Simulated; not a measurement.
# Y_Zn in ZnO (P6_3mc), charge +1

One charge state (+1) of a substitutional impurity in ZnO (P6_3mc), run in a cell of 72 host atoms with 1 Zn taken out and 1 Y put in.

Calculated with an electronic-structure code; plane-wave PAW DFT, r2SCAN; relaxation and single points of a defect supercell at fixed charge in a uniform background.

## 1. Set-up

The cell holds 72 atoms: 35 Zn, 36 O and 1 Y. Its edges and angles: a = 9.705 Å, b = 9.705 Å, c = 10.424 Å, α = 90.0°, β = 90.0°, γ = 120.0°. It derives from ZnO (space group P6_3mc). Nearest the centre at fractional (0.444, 0.556, 0.500): Y38 at 0.00 Å, O11 at 1.97 Å, O43 at 1.97 Å, O35 at 1.97 Å, O40 at 1.98 Å, Zn9 at 3.21 Å, Zn41 at 3.21 Å, Zn13 at 3.21 Å. The cell carries charge +1.

Screening for the image-charge correction: ε∞ = (5.30, 5.30, 5.34), ε0 = (10.07, 10.07, 10.93), from a response run on this crystal (DFPT, PBEsol) at that run's own cell.

The cell's shortest repeat is 9.7 Å.

## 2. Geometry, r2SCAN

Random displacements of about 0.05 Å break the site symmetry at the start, so that the relaxation can reach a distorted minimum if there is one. Forces are taken at one point at (¼, ¼, ¼). The cell holds 1 electron fewer than the neutral one, with a uniform background that keeps it neutral on the whole.

qp1.relax/input.yaml

```yaml
crystal:
  lattice:
    - [9.70468648, 0.0, 0.0]
    - [-4.85234324, 8.40450503, 0.0]
    - [0.0, 0.0, 10.424417]
  atoms:
    - { symbol: Zn, position: [0.22222222, 0.11111111, 0.25020876] }
    - { symbol: Zn, position: [0.11111111, 0.22222222, 0.00020876] }
    - { symbol: O, position: [0.22222222, 0.11111111, 0.43994624] }
    - { symbol: O, position: [0.11111111, 0.22222222, 0.18994624] }
    - { symbol: Zn, position: [0.22222222, 0.11111111, 0.75020876] }
    - { symbol: Zn, position: [0.11111111, 0.22222222, 0.50020876] }
    - { symbol: O, position: [0.22222222, 0.11111111, 0.93994624] }
    - { symbol: O, position: [0.11111111, 0.22222222, 0.68994624] }
    - { symbol: Zn, position: [0.22222222, 0.44444444, 0.25020876] }
    - { symbol: Zn, position: [0.11111111, 0.55555556, 0.00020876] }
    - { symbol: O, position: [0.22222222, 0.44444444, 0.43994624] }
    - { symbol: O, position: [0.11111111, 0.55555556, 0.18994624] }
    - { symbol: Zn, position: [0.22222222, 0.44444444, 0.75020876] }
    - { symbol: Zn, position: [0.11111111, 0.55555556, 0.50020876] }
    - { symbol: O, position: [0.22222222, 0.44444444, 0.93994624] }
    - { symbol: O, position: [0.11111111, 0.55555556, 0.68994624] }
    - { symbol: Zn, position: [0.22222222, 0.77777778, 0.25020876] }
    - { symbol: Zn, position: [0.11111111, 0.88888889, 0.00020876] }
    - { symbol: O, position: [0.22222222, 0.77777778, 0.43994624] }
    - { symbol: O, position: [0.11111111, 0.88888889, 0.18994624] }
    - { symbol: Zn, position: [0.22222222, 0.77777778, 0.75020876] }
    - { symbol: Zn, position: [0.11111111, 0.88888889, 0.50020876] }
    - { symbol: O, position: [0.22222222, 0.77777778, 0.93994624] }
    - { symbol: O, position: [0.11111111, 0.88888889, 0.68994624] }
    - { symbol: Zn, position: [0.55555556, 0.11111111, 0.25020876] }
    - { symbol: Zn, position: [0.44444444, 0.22222222, 0.00020876] }
    - { symbol: O, position: [0.55555556, 0.11111111, 0.43994624] }
    - { symbol: O, position: [0.44444444, 0.22222222, 0.18994624] }
    - { symbol: Zn, position: [0.55555556, 0.11111111, 0.75020876] }
    - { symbol: Zn, position: [0.44444444, 0.22222222, 0.50020876] }
    - { symbol: O, position: [0.55555556, 0.11111111, 0.93994624] }
    - { symbol: O, position: [0.44444444, 0.22222222, 0.68994624] }
    - { symbol: Zn, position: [0.55555556, 0.44444444, 0.25020876] }
    - { symbol: Zn, position: [0.44444444, 0.55555556, 0.00020876] }
    - { symbol: O, position: [0.55555556, 0.44444444, 0.43994624] }
    - { symbol: O, position: [0.44444444, 0.55555556, 0.18994624] }
    - { symbol: Zn, position: [0.55555556, 0.44444444, 0.75020876] }
    - { symbol: "Y", position: [0.44444444, 0.55555556, 0.50020876] }
    - { symbol: O, position: [0.55555556, 0.44444444, 0.93994624] }
    - { symbol: O, position: [0.44444444, 0.55555556, 0.68994624] }
    - { symbol: Zn, position: [0.55555556, 0.77777778, 0.25020876] }
    - { symbol: Zn, position: [0.44444444, 0.88888889, 0.00020876] }
    - { symbol: O, position: [0.55555556, 0.77777778, 0.43994624] }
    - { symbol: O, position: [0.44444444, 0.88888889, 0.18994624] }
    - { symbol: Zn, position: [0.55555556, 0.77777778, 0.75020876] }
    - { symbol: Zn, position: [0.44444444, 0.88888889, 0.50020876] }
    - { symbol: O, position: [0.55555556, 0.77777778, 0.93994624] }
    - { symbol: O, position: [0.44444444, 0.88888889, 0.68994624] }
    - { symbol: Zn, position: [0.88888889, 0.11111111, 0.25020876] }
    - { symbol: Zn, position: [0.77777778, 0.22222222, 0.00020876] }
    - { symbol: O, position: [0.88888889, 0.11111111, 0.43994624] }
    - { symbol: O, position: [0.77777778, 0.22222222, 0.18994624] }
    - { symbol: Zn, position: [0.88888889, 0.11111111, 0.75020876] }
    - { symbol: Zn, position: [0.77777778, 0.22222222, 0.50020876] }
    - { symbol: O, position: [0.88888889, 0.11111111, 0.93994624] }
    - { symbol: O, position: [0.77777778, 0.22222222, 0.68994624] }
    - { symbol: Zn, position: [0.88888889, 0.44444444, 0.25020876] }
    - { symbol: Zn, position: [0.77777778, 0.55555556, 0.00020876] }
    - { symbol: O, position: [0.88888889, 0.44444444, 0.43994624] }
    - { symbol: O, position: [0.77777778, 0.55555556, 0.18994624] }
    - { symbol: Zn, position: [0.88888889, 0.44444444, 0.75020876] }
    - { symbol: Zn, position: [0.77777778, 0.55555556, 0.50020876] }
    - { symbol: O, position: [0.88888889, 0.44444444, 0.93994624] }
    - { symbol: O, position: [0.77777778, 0.55555556, 0.68994624] }
    - { symbol: Zn, position: [0.88888889, 0.77777778, 0.25020876] }
    - { symbol: Zn, position: [0.77777778, 0.88888889, 0.00020876] }
    - { symbol: O, position: [0.88888889, 0.77777778, 0.43994624] }
    - { symbol: O, position: [0.77777778, 0.88888889, 0.18994624] }
    - { symbol: Zn, position: [0.88888889, 0.77777778, 0.75020876] }
    - { symbol: Zn, position: [0.77777778, 0.88888889, 0.50020876] }
    - { symbol: O, position: [0.88888889, 0.77777778, 0.93994624] }
    - { symbol: O, position: [0.77777778, 0.88888889, 0.68994624] }
  host:
    repeats: [3, 3, 2]
    atoms:
      - { symbol: Zn, position: [0.66666667, 0.33333333, 0.50041752] }
      - { symbol: Zn, position: [0.33333333, 0.66666667, 0.00041752] }
      - { symbol: O, position: [0.66666667, 0.33333333, 0.87989248] }
      - { symbol: O, position: [0.33333333, 0.66666667, 0.37989248] }
total_charge: 1
basis:
  ecutwfc: 500
  xc_grid: 2
hamiltonian:
  xc: r2scan
  pseudopotentials: { kind: paw, paw: { folder: soft_1 } }
kpoints:
  mp_grid: { grid: [1, 1, 1], shift: [0.25, 0.25, 0.25] }
scf:
  occupations: { method: fixed }
  max_iter: 60
output:
  forces: true
  charged_corrections:
    epsilon: [5.3, 5.3, 5.34]
    static_epsilon: [10.07, 10.07, 10.93]
    defect_position: [0.444444, 0.555556, 0.500209]
relax:
  f_tol: 0.02
  max_steps: 80
  random_displacement: { amplitude: 0.05, seed: 9781 }
checkpoint:
  write: "../qp1.relax.run"
  compress: false
  write_wavefunctions: true
  write_every: 100000
```

Command:

```console
> dft run input.yaml --threads 4 --pin off --max-ram 15073MiB --backend cpu --events-out ev --progress --plain --runs-dir out
```

Numbers of over 12 decimals in the logs are rounded to 6 here.

The log of the run:

```text
[... repeated set-up lines and file paths are left out, and long positions are rounded to six places ...]
Engine: dft, aarch64-unknown-linux-gnu
Pseudopotentials: kind: paw
Pseudopotential: Zn, paw, valence charge 12, recommended cutoff 500 eV (meta_gga), soft_1/Zn.paw
Pseudopotential: O, paw, valence charge 6, recommended cutoff 500 eV (meta_gga), soft_1/O.paw
Pseudopotential: Y, paw, valence charge 11, recommended cutoff 500 eV (meta_gga), soft_1/Y.paw
Functional definition: r2SCAN
  parameter k0 = 0.174
  parameter k1 = 0.065
  parameter a1 = 4.9479
  exchange = r2scan_x(k0 = k0, k1 = k1, a1 = a1)
  correlation = r2scan_c
Crystal: 72 atoms, lattice volume = 850.248 Å³
Basis set: ecut = 500 eV, 21561 PW (Γ), exchange–correlation on 144×144×160 points (8 copies of the dense FFT grid, shifted against one another)
Bands: 395, of which v1, the nominal top of the filled ones, is band 323 counted from 1 (322 counted from 0)
Symmetry: 1 space group operations
k-points: 1
Non-local potential: Zn, projectors of the file, l = 0: 2, l = 1: 2, l = 2: 3, l = 3: 1
Non-local potential: O, projectors of the file, l = 0: 2, l = 1: 2, l = 2: 1
Non-local potential: Y, projectors of the file, l = 0: 3, l = 1: 2, l = 2: 2, l = 3: 1
PAW form: soft (Blöchl's): semilocal exchange-correlation on the pseudo side does not see the compensation charge
PAW frozen core: Zn, regenerated for the run's functional (the file was generated under x = pbe(κ = 0.804, μ = 0.219515), c = pbe(β = 0.066725))
PAW frozen core: O, regenerated for the run's functional (the file was generated under x = pbe(κ = 0.804, μ = 0.219515), c = pbe(β = 0.066725))
PAW frozen core: Y, regenerated for the run's functional (the file was generated under x = pbe(κ = 0.804, μ = 0.219515), c = pbe(β = 0.066725))
PAW one-centre angular grid: Zn, 590 points (default); XC on 160 Gauss nodes
PAW one-centre angular grid: O, 302 points (default); XC on 160 Gauss nodes
PAW one-centre angular grid: Y, 590 points (default); XC on 160 Gauss nodes
Initial density: superposition of atomic densities (chi_scale 0.1, normalization cell, long waves kept (reshape's long-wave potential 0.13 eV rms))
Initial wavefunctions: pseudopotential atomic-orbital guess
Functional: x = r2scan, c = r2scan; τ floored in thin density (d = 2e-4 eV/Å³)
SCF iter   1: F=—  HF=-140783.321420 eV  |F-HF|=—  |Δ(HF+E_count)|=         —  Δρ=1.29e-1  dr2=7.73e1  dr2_τ=1.99e0  ethr=3.10e-3  ⟨swp⟩=4.0  Hψ=1429  notcnv=0  defer=69
preconditioner: auto → Resta (q_TF=auto, 2.606 Å⁻¹)  ε∞=5.8  [insulator: Δε(μ)=3.069 eV  Ē_g=14.824 eV  n_scr=242 (ndim 8)  ℏωp=32.3 eV  f_vac=0.000  ε∞_Penn≈5.8]
SCF iter   2: F=—  HF=-140763.163491 eV  |F-HF|=—  |Δ(HF+E_count)|=    2.02e1  Δρ=3.21e-2  dr2=8.33e0  dr2_τ=3.53e-1  ethr=3.10e-3  ⟨swp⟩=3.0  Hψ=720  notcnv=0  defer=70
SCF iter   3: F=—  HF=-140762.040961 eV  |F-HF|=—  |Δ(HF+E_count)|=    1.12e0  Δρ=2.21e-2  dr2=3.58e0  dr2_τ=7.77e-2  ethr=1.29e-3  ⟨swp⟩=2.0  Hψ=715  notcnv=0  defer=68
SCF iter   4: F=—  HF=-140761.936586 eV  |F-HF|=—  |Δ(HF+E_count)|=   1.04e-1  Δρ=8.90e-3  dr2=3.43e-1  dr2_τ=1.28e-2  ethr=5.55e-4  ⟨swp⟩=2.0  Hψ=655  notcnv=0  defer=69
SCF iter   5: F=—  HF=-140762.157450 eV  |F-HF|=—  |Δ(HF+E_count)|=   2.21e-1  Δρ=4.04e-3  dr2=1.14e-1  dr2_τ=8.45e-3  ethr=5.31e-5  ⟨swp⟩=3.0  Hψ=717  notcnv=0  defer=70
SCF iter   6: F=—  HF=-140762.126271 eV  |F-HF|=—  |Δ(HF+E_count)|=   3.12e-2  Δρ=1.51e-3  dr2=9.51e-3  dr2_τ=2.05e-4  ethr=1.76e-5  ⟨swp⟩=2.0  Hψ=649  notcnv=0  defer=70
SCF iter   7: F=—  HF=-140762.131665 eV  |F-HF|=—  |Δ(HF+E_count)|=   5.39e-3  Δρ=4.56e-4  dr2=1.17e-3  dr2_τ=9.40e-5  ethr=1.47e-6  ⟨swp⟩=2.0  Hψ=653  notcnv=0  defer=70
SCF iter   8: F=—  HF=-140762.131738 eV  |F-HF|=—  |Δ(HF+E_count)|=   7.27e-5  Δρ=3.00e-4  dr2=4.21e-4  dr2_τ=2.78e-5  ethr=1.81e-7  ⟨swp⟩=2.0  Hψ=651  notcnv=0  defer=70
SCF iter   9: F=—  HF=-140762.131562 eV  |F-HF|=—  |Δ(HF+E_count)|=   1.75e-4  Δρ=8.58e-5  dr2=4.89e-5  dr2_τ=3.22e-6  ethr=6.52e-8  ⟨swp⟩=2.0  Hψ=612  notcnv=0  defer=70
SCF iter  10: F=-140762.131552 eV  HF=-140762.131559 eV  |F-HF|=6.25e-6  |Δ(HF+E_count)|=   3.61e-6  Δρ=3.96e-5  dr2=9.32e-6  dr2_τ=9.34e-7  ethr=1.55e-9  ⟨swp⟩=4.0  Hψ=1364  notcnv=0
SCF 1 converged in 10 iterations: F = -140762.131552 eV  dr2 = 9.32e-6
  greatest PAW one-centre occupation: 0.997 electrons in one spin orbital (limit 2), on the Y atom at site 37 (counted from 0), in its partial waves of l = 0
relax step   1: F+E_penalty+E_count = -140762.13155250 eV  Δ(F+E_penalty+E_count) = +0.000e0 eV  max|allowed force component| = 3.564e0 eV/Å  Δτ_max = 0.0000 Å  (10 SCF iters, dr2 threshold 1.00e-5 eV, accepted)
[... the SCF cycles and remarks between the steps are left out from here to the last step ...]
relax step   2: F+E_penalty+E_count = -140764.23515103 eV  Δ(F+E_penalty+E_count) = -2.104e0 eV  max|allowed force component| = 7.618e-1 eV/Å  Δτ_max = 0.1440 Å  (7 SCF iters, dr2 threshold 1.00e-4 eV, accepted)
relax step   3: F+E_penalty+E_count = -140764.77321398 eV  Δ(F+E_penalty+E_count) = -5.381e-1 eV  max|allowed force component| = 1.140e-1 eV/Å  Δτ_max = 0.0719 Å  (7 SCF iters, dr2 threshold 3.63e-5 eV, accepted)
relax step   4: F+E_penalty+E_count = -140764.78186648 eV  Δ(F+E_penalty+E_count) = -8.653e-3 eV  max|allowed force component| = 4.669e-2 eV/Å  Δτ_max = 0.0157 Å  (7 SCF iters, dr2 threshold 8.13e-7 eV, accepted)
relax step   5: F+E_penalty+E_count = -140764.78220442 eV  Δ(F+E_penalty+E_count) = -3.379e-4 eV  max|allowed force component| = 3.551e-2 eV/Å  Δτ_max = 0.0228 Å  (7 SCF iters, accepted)
SCF iter   1: F=—  HF=-140764.779272 eV  |F-HF|=—  |Δ(HF+E_count)|=         —  Δρ=7.16e-4  dr2=2.00e-3  dr2_τ=1.92e-2  ethr=3.42e-6  ⟨swp⟩=5.0  Hψ=896  notcnv=0  defer=70
SCF iter   2: F=—  HF=-140764.781989 eV  |F-HF|=—  |Δ(HF+E_count)|=   2.72e-3  Δρ=3.70e-4  dr2=4.66e-4  dr2_τ=2.75e-5  ethr=3.10e-7  ⟨swp⟩=2.0  Hψ=756  notcnv=0  defer=70
SCF iter   3: F=—  HF=-140764.781979 eV  |F-HF|=—  |Δ(HF+E_count)|=   1.03e-5  Δρ=1.02e-4  dr2=5.81e-5  dr2_τ=8.32e-6  ethr=7.21e-8  ⟨swp⟩=2.0  Hψ=623  notcnv=0  defer=66
SCF iter   4: F=—  HF=-140764.782706 eV  |F-HF|=—  |Δ(HF+E_count)|=   7.28e-4  Δρ=2.92e-5  dr2=5.78e-6  dr2_τ=7.27e-7  ethr=8.99e-9  ⟨swp⟩=2.0  Hψ=651  notcnv=0  defer=66
SCF iter   5: F=—  HF=-140764.782708 eV  |F-HF|=—  |Δ(HF+E_count)|=   1.92e-6  Δρ=1.23e-5  dr2=1.37e-6  dr2_τ=4.83e-8  ethr=8.94e-10  ⟨swp⟩=2.0  Hψ=652  notcnv=0  defer=66
SCF iter   6: F=—  HF=-140764.782708 eV  |F-HF|=—  |Δ(HF+E_count)|=   2.30e-7  Δρ=8.13e-6  dr2=3.88e-7  dr2_τ=1.71e-8  ethr=2.12e-10  ⟨swp⟩=2.0  Hψ=652  notcnv=0  defer=66
SCF iter   7: F=-140764.782708 eV  HF=-140764.782708 eV  |F-HF|=3.43e-9  |Δ(HF+E_count)|=   1.56e-7  Δρ=2.08e-6  dr2=2.49e-8  dr2_τ=1.92e-9  ethr=1.55e-11  ⟨swp⟩=2.0  Hψ=1371  notcnv=0
SCF 6 converged in 7 iterations: F = -140764.782708 eV  dr2 = 2.49e-8
relax step   6: F+E_penalty+E_count = -140764.78270832 eV  Δ(F+E_penalty+E_count) = -5.039e-4 eV  max|allowed force component| = 1.883e-2 eV/Å  Δτ_max = 0.0144 Å  (7 SCF iters, accepted)
NSCF: frozen V_eff on 1 k-points
the band table was solved once a step of the walk had ended and its energy, with any forces and stress, was formed, with the checks that follow a solve (1532 applications of the Hamiltonian). They found nothing against the state; [...]
iter 1 solved again at ethr=3.85e-12 eV; its pass at ethr=3.10e-3 eV (dr2=2.49e-8 eV) is discarded
SCF iter   1: F=—  HF=-140764.782708 eV  |F-HF|=—  |Δ(HF+E_count)|=         —  Δρ=2.08e-6  dr2=2.49e-8  dr2_τ=1.92e-9  ethr=3.85e-12  ⟨swp⟩=3.0  Hψ=1452  notcnv=0
SCF iter   2: F=-140764.782708 eV  HF=-140764.782708 eV  |F-HF|=7.57e-10  |Δ(HF+E_count)|=   7.10e-9  Δρ=1.18e-6  dr2=1.04e-8  dr2_τ=5.50e-10  ethr=3.85e-12  ⟨swp⟩=3.0  Hψ=1036  notcnv=0
SCF 7 converged in 2 iterations: F = -140764.782708 eV  dr2 = 1.04e-8
NSCF: frozen V_eff on 1 k-points
the band table was solved once a step of the walk had ended and its energy, with any forces and stress, was formed, with the checks that follow a solve (1117 applications of the Hamiltonian). They found nothing against the state; [...]
SCF converged after 2 iterations
Free energy (F): -140764.782708 eV
Harris-Foulkes:  -140764.782708 eV  (|F-HF|=7.57e-10)
Internal energy: -140764.782708 eV  (E = F + TS)
E sigma→0 (E₀):  -140764.782708 eV
Fermi energy:    6.946612 eV
--- Per-component energies (eV) ---
  E_band       = 830.156594
  E_kinetic    = 11512.138025
  E_local      = -78727.274415  (includes V_loc(G=0)·N_el)
  E_nonlocal   = 31000.995219
  E_hartree    = 29712.929491
  E_xc         = -5147.534383
  E_vxc        = -5662.735007  (∫ρ·V_xc dr)
  E_paw        = -75914.518973  (= ΣΔE_a)
  E_vpaw       = -17051.769063  (= ΣTr[D̂ρ^β])
  E_aug_tail   = 0.011601  (compensation charges beyond the density's cutoff)
  E_vtau       = 332.932284  (kinetic-family band-sum trace: ∫τ·v_τ [+ j·A + Jᵃ·Aᵃ] dr)
  E_ewald      = -53193.833849
  E_core_change = -7.695423  (= ΣΔE_core)
  E_smearing   = -0.000000  (= −TS)
  E_closure    = -0.000000  (closes the sum)
  E_deformation_potential = 14.477872  (in the stress; not in F)
  Σ components = -140764.782708   (vs F -140764.782708, Δ=0.00e0)
--- Forces (eV/Å), atoms counted from 1 ---
  atom   1  Zn     0.00051843    -0.00131032    -0.00584551
  atom   2  Zn    -0.00034356    -0.00077354     0.00569797
  [... 6 atoms left out ...]
  atom   9  Zn    -0.00244540    -0.00175860    -0.01119933
  [... 1 atom left out ...]
  atom  11  O     -0.00046908     0.00258703     0.00745973
  [... 1 atom left out ...]
  atom  13  Zn    -0.00274607    -0.00132717     0.01189910
  [... 19 atoms left out ...]
  atom  33  Zn     0.00433230    -0.00209417    -0.00648628
  [... 1 atom left out ...]
  atom  35  O     -0.00911982    -0.00017976     0.01469579
  [... 2 atoms left out ...]
  atom  38  Y      0.01886611    -0.00329491    -0.00267344
  [... 1 atom left out ...]
  atom  40  O      0.00017303     0.00172902    -0.00192498
  atom  41  Zn     0.00069086     0.00205328    -0.01062381
  [... 1 atom left out ...]
  atom  43  O     -0.00745630    -0.00140068     0.01415629
  [... 1 atom left out ...]
  atom  45  Zn     0.00022414     0.00291532     0.00868122
  [... 27 atoms left out ...]
  max |Σ_I F_I| component: 3.68e-2 eV/Å
--- Charged-cell corrections in eV (Makov–Payne, q = +1.000 e, ε = [10.070, 10.070, 10.930]) ---
  F (periodic)     = -140764.782708  (uncorrected; the corrections below are reported, never added to it)
  E_corr1          = +0.209311  (monopole, q²α_M/2ε̄L, of the cell on which ε is isotropic)
  F Makov-Payne    = -140764.573397  (F + E_corr1; no measured alignment; for a localised charge, not one spread in a band: unchecked)
  no potential alignment in this run, which stands beside a crystal: run the host's input off dft write-host-input, and read the two finished runs by dft place-levels (neither reads a slab, a wire or a sheet, whose cell leaves a vacuum)
--- Band table (eV) ---
  k-point 0: bands = ["-34.7375", "-14.8644", "-14.8581", "-14.7380", [... 387 left out ...] "17.4105", "17.6869", "17.7670", "17.8432"]
--- Relaxed structure (6 steps of the walk, 6 accepted, 0 SCFs on fresh bases) ---
  F+E_penalty+E_count = -140764.78270832 eV   max|allowed force component| = 1.883e-2 eV/Å
  atoms:
    - { symbol: Zn, position: [0.221975, 0.110056, 0.249782] }
    - { symbol: Zn, position: [0.109535, 0.219401, -0.001146] }
    [... 6 atoms left out ...]
    - { symbol: Zn, position: [0.213249, 0.439670, 0.241939] }
    [... 1 atom left out ...]
    - { symbol: O, position: [0.202919, 0.435162, 0.433950] }
    [... 1 atom left out ...]
    - { symbol: Zn, position: [0.218307, 0.442130, 0.758422] }
    [... 19 atoms left out ...]
    - { symbol: Zn, position: [0.560405, 0.439405, 0.241633] }
    [... 1 atom left out ...]
    - { symbol: O, position: [0.565385, 0.434529, 0.433803] }
    [... 2 atoms left out ...]
    - { symbol: Y, position: [0.444570, 0.555181, 0.493599] }
    [... 1 atom left out ...]
    - { symbol: O, position: [0.444556, 0.555253, 0.700348] }
    - { symbol: Zn, position: [0.560119, 0.786536, 0.241913] }
    [... 1 atom left out ...]
    - { symbol: O, position: [0.564652, 0.796862, 0.433893] }
    [... 1 atom left out ...]
    - { symbol: Zn, position: [0.557673, 0.781493, 0.758486] }
    [... 27 atoms left out ...]
```

Run time: 4.4 min. Hardware: 4 threads of Arm Neoverse V1, shared host; peak memory 3 GiB.

Step by step:

| step | energy less that of the first step (eV) | largest force component (eV/Å) |
| --- | --- | --- |
| 1 | 0.0000 | 3.5637 |
| 2 | -2.1036 | 0.7618 |
| 3 | -2.6417 | 0.1140 |
| 4 | -2.6503 | 0.0467 |
| 5 | -2.6507 | 0.0355 |
| 6 | -2.6512 | 0.0188 |

The atoms that moved most (Å, from the sites as typed, ahead of the random displacement, the mean shift of all atoms taken out):

| atom | dx | dy | dz | length |
| --- | --- | --- | --- | --- |
| O35 | 0.144 | -0.082 | -0.060 | 0.176 |
| O11 | -0.142 | -0.077 | -0.058 | 0.172 |
| O43 | -0.004 | 0.161 | -0.059 | 0.172 |
| O36 | 0.004 | -0.002 | 0.140 | 0.140 |
| Zn33 | 0.072 | -0.041 | -0.085 | 0.119 |
| O40 | 0.003 | -0.002 | 0.113 | 0.113 |
| Zn9 | -0.064 | -0.039 | -0.082 | 0.111 |
| Zn41 | 0.002 | 0.075 | -0.082 | 0.111 |

The largest force component ends at 0.0188 eV/Å, within the tolerance of 0.02 eV/Å. The energy fell by 2.65 eV, counted from the randomly displaced start.

Neighbours of Y38 at the end:

| atom | distance (Å) |
| --- | --- |
| O35 | 2.123 |
| O11 | 2.124 |
| O43 | 2.124 |
| O40 | 2.155 |
| O36 | 3.030 |
| Zn9 | 3.265 |
| Zn41 | 3.266 |
| Zn33 | 3.269 |
| Zn30 | 3.300 |
| Zn62 | 3.301 |
| Zn6 | 3.304 |
| Zn70 | 3.305 |
| Zn14 | 3.308 |
| Zn46 | 3.308 |

[end of part 1 of 2]

[Logs are printed without paths, hosts, clocks, repeated set-up lines and the standing remarks that a program may print on its own settings, such as how far it seeks lower states.]

[Hosts, paths, dates, database ids (printed as entryN), source tags and the programs' standing remarks are cut or masked in the printed files.]

[A defect's name tells the site on which it was built; relaxed atoms can leave that site.]

[For some hosts the program warned that the k-mesh of the response run may be too coarse for force constants and the static dielectric constant; such warnings are not shown here.]
